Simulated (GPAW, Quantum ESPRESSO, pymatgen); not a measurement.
# Ta: a ladder of relaxations against experiment, part 2 of 2

A determination of Ta (doi:10.1016/0036-9748(77)90141-7, 1977; from the Crystallography Open Database) has the symmetry Im-3m by its coordinates and, in the standard setting, a = 3.3026 Å; the temperature isn't stated. Of 1 other database entry left by a screen for date, conditions and known doubts (one for each paper, copies merged, outliers from papers on other subjects dropped), 1 agrees within 0.3 % on the edges; its volume differs by +0.3 %. The database also has entries of this formula in P-42_1m, P-4 and Fm-3m, which weren't examined. The calculations give a static lattice, without the thermal and zero-point expansion that the measured cell holds, so a cell somewhat smaller than measured can be the better one. The base settings aren't converged: a higher cutoff moves the PBE volume by +0.9 %. How near does each level of theory come, and at what cost?

Plane-wave DFT relaxations.

So far, conv a (Å): step 2 (PBE, the base run (Quantum ESPRESSO, GBRV 1.5 ultrasoft)) 3.31; step 3 (PBEsol GBRV ultrasoft, pseudo files Ta: ta_pbesol_v1.uspp.F.UPF) 3.27; step 4 (LDA GBRV ultrasoft, pseudo files Ta: ta_lda_v1.uspp.F.UPF) 3.25; step 5 (vdW-DF-cx) 3.27.

## 6. rVV10

Level of this step: DFT, rVV10, plane waves, GBRV 1.5 ultrasoft potentials, scalar-relativistic, no spin, cell and ions relaxed at zero pressure, no thermal or zero-point expansion (Quantum ESPRESSO).

rVV10 joins a stiff exchange to a nonlocal correlation term; it runs on the PBE potentials.

The input, pw.in:

```
&control
  calculation = 'vc-relax'
  pseudo_dir = './'
  outdir = './tmp'
  disk_io = 'none'
  tstress = .true.
  tprnfor = .true.
  forc_conv_thr = 3.89e-04
  etot_conv_thr = 1.0e-4
  nstep = 60
/
&system
  ibrav = 0
  nat = 1
  ntyp = 1
  ecutwfc = 40
  ecutrho = 240
  occupations = 'smearing'
  smearing = 'fd'
  degauss = 0.00367
  input_dft = 'rvv10'
/
&electrons
  conv_thr = 5.0e-09
  mixing_beta = 0.4
  electron_maxstep = 120
/
&ions
/
&cell
  press_conv_thr = 0.15
/
ATOMIC_SPECIES
  Ta 180.948 ta_pbe_v1.uspp.F.UPF
CELL_PARAMETERS angstrom
  -1.65128000 1.65128000 1.65128000
  1.65128000 -1.65128000 1.65128000
  1.65128000 1.65128000 -1.65128000
ATOMIC_POSITIONS crystal
  Ta 0.00000000 0.00000000 0.00000000
K_POINTS automatic
  14 14 14 0 0 0
```

Started as:

```sh
OMP_NUM_THREADS=1 mpirun -n 4 pw.x -nk 4 -in pw.in > pw.x.log
```

Log:

```text
[banner, memory and clock lines left out]
Program PWSCF v.7.5 starts

          URL

     IMPORTANT: XC functional enforced from input :
     Exchange-correlation= RVV10
                           (   1   4  13   4  26   0   0)
     Any further DFT definition will be discarded
     Please, verify this is what you really want

     Message from routine setup:
     using ibrav=0 with symmetry is DISCOURAGED, use correct ibrav instead

     G-vector sticks info
[...]
Computing stress (Cartesian axis) and pressure

     negative rho (up, down):  1.014E-01 0.000E+00
          total   stress  (Ry/bohr**3)                   (kbar)     P=        0.58
[...]
0.00000000   0.00000391   0.00000000            0.00        0.58        0.00
   0.00000000   0.00000000   0.00000391            0.00        0.00        0.58

     Message from routine punch:
     Nothing written, as per user request (disk_io='none')

     [... timings left out ...]
[key lines of the parts left out:]
!    total energy              =    -142.01736011 Ry
the Fermi energy is    18.4021 ev
convergence has been achieved in   9 iterations
```

It took 10 s on 4 MPI ranks of Arm Neoverse V2, shared host; peak memory 0.27 GiB.

Conventional cell: a = 3.3211 Å (+0.56 %); volume 18.315 Å³ an atom.

rVV10: volume error +1.7 %, against +0.5 % for PBE; the edges move by 0.40 % at most.

## 7. rev-vdW-DF2

rev-vdW-DF2 pairs the second vdW-DF kernel with a softer exchange; it runs on the PBE potentials.

pw.in, as its differences from that of step 6:

```diff
@@ -20,3 +20,3 @@
   degauss = 0.00367
-  input_dft = 'rvv10'
+  input_dft = 'vdw-df2-b86r'
 /
```

Log:

```text
[banner, memory and clock lines left out]
Program PWSCF v.7.5 starts

          URL

     IMPORTANT: XC functional enforced from input :
     Exchange-correlation= VDW-DF2-B86R
                           (   1   4  26   0   2   0   0)
     Any further DFT definition will be discarded
     Please, verify this is what you really want

     Message from routine setup:
     using ibrav=0 with symmetry is DISCOURAGED, use correct ibrav instead

[...]
-0.00000000  -0.00000000  -0.00000504           -0.00       -0.00       -0.74

     Message from routine punch:
     Nothing written, as per user request (disk_io='none')

     [... timings left out ...]
Note: The following floating-point exceptions are signalling: IEEE_UNDERFLOW_FLAG
Note: The following floating-point exceptions are signalling: IEEE_UNDERFLOW_FLAG
Note: The following floating-point exceptions are signalling: IEEE_UNDERFLOW_FLAG
Note: The following floating-point exceptions are signalling: IEEE_UNDERFLOW_FLAG
[key lines of the parts left out:]
!    total energy              =    -141.89658448 Ry
the Fermi energy is    18.7966 ev
convergence has been achieved in   9 iterations
```

Wall time 23 s (4 MPI ranks); peak memory 0.27 GiB; 90 s of CPU time.

Conventional cell: a = 3.2868 Å (-0.48 %); volume 17.753 Å³ an atom.

rev-vdW-DF2: volume error -1.4 %, against +0.5 % for PBE; the edges move by 0.64 % at most.

## 8. LDA (GPAW)

Another program, GPAW, with other potentials tests how much of the LDA result belongs to the implementation.

An ASE script drives it: GPAW 26.7.0, plane waves to 700 eV, k-mesh 14×14×14, Fermi–Dirac 0.05 eV, symmetry fixed, BFGS on atoms and cell to 0.01 eV/Å.

Started as:

```sh
OMP_NUM_THREADS=1 mpirun -n 4 gpaw python run.py > run.log
```

Log:

```text
Step     Time          Energy          fmax
BFGS:    0 --:--:--      -10.928015        0.999551
BFGS:    1 --:--:--      -10.950002        0.017086
BFGS:    2 --:--:--      -10.950007        0.000533
converged: True
cell: [  2.81885   2.81885   2.81885 109.47122 109.47122 109.47122]
pressure (GPa): 0.005
```

Conventional cell: a = 3.2549 Å (-1.44 %); volume 17.242 Å³ an atom.

LDA (GPAW): volume error -4.3 %, against -5.0 % for LDA; the edges move by 0.25 % at most; the base run's own cutoff isn't converged, which accounts for much of it.

## 9. Side by side

```
        run  Δa (%)  ΔV (%)  wall time
        PBE   +0.16    +0.5      7.8 s
     PBEsol   -0.91    -2.7      8.6 s
        LDA   -1.69    -5.0      8.8 s
  vdW-DF-cx   -0.88    -2.6       23 s
      rVV10   +0.56    +1.7       10 s
rev-vdW-DF2   -0.48    -1.4       23 s
 LDA (GPAW)   -1.44    -4.3          –
```

Quantum ESPRESSO times are on 4 MPI ranks of Arm Neoverse V2, shared host.

## 10. Summary of results

```json
{"measured volume": "18.011 Å³ an atom", "range over the levels shown, base settings": "-5.0 to +1.7 %", "a, PBE": "3.3078 Å (measured 3.3026 Å)"}
```

What this shows: Among the levels shown here at base settings, second runs of a level in another program or with other potentials apart, nearest the measured volume is PBE (+0.5 %) and furthest LDA (-5.0 %). Thermal and zero-point motion add to the measured volume, from a few tenths of a percent in stiff or open networks to a few percent in soft salts, soft metals and crystals of the lightest elements, and a static lattice lacks it, so the fair target lies somewhat below the measured value, by an amount that wasn't calculated. The other entries differ from the reference by up to 0.3 % in volume. The order among levels that lie close together is therefore not settled, and convergence was looked at for the base level at most. LDA and PBE bracket the measured volume, as they mostly do. LDA (GPAW) lands +0.7 points from the LDA run in Quantum ESPRESSO; the base run's own cutoff isn't converged, which accounts for much of it. A further PBE run with a higher cutoff moved an edge by 0.29 % and the volume by +0.9 %, so the base settings aren't converged to better than that, and agreement or rank within it isn't safe. No run shown here has spin-orbit coupling, which can matter for elements this heavy. Among the Quantum ESPRESSO levels shown, wall times run from 7.8 s (PBE) to 23 s (vdW-DF-cx); they depend on the number of relaxation steps and on a shared host as well as on the functional. The series held 12 more runs that this account leaves out, of which 2 used unsound settings on purpose. Further levels at base settings are among them, so «nearest», «furthest» and the ranges hold for the levels shown alone.

[Logs are printed without paths, hosts, clocks, repeated set-up lines and the standing remarks that a program may print on its own settings, such as how far it seeks lower states.]

[Hosts, paths, dates, database ids (printed as entryN), source tags and the programs' standing remarks are cut or masked in the printed files.]

[Quantum ESPRESSO's closing line is left out.]
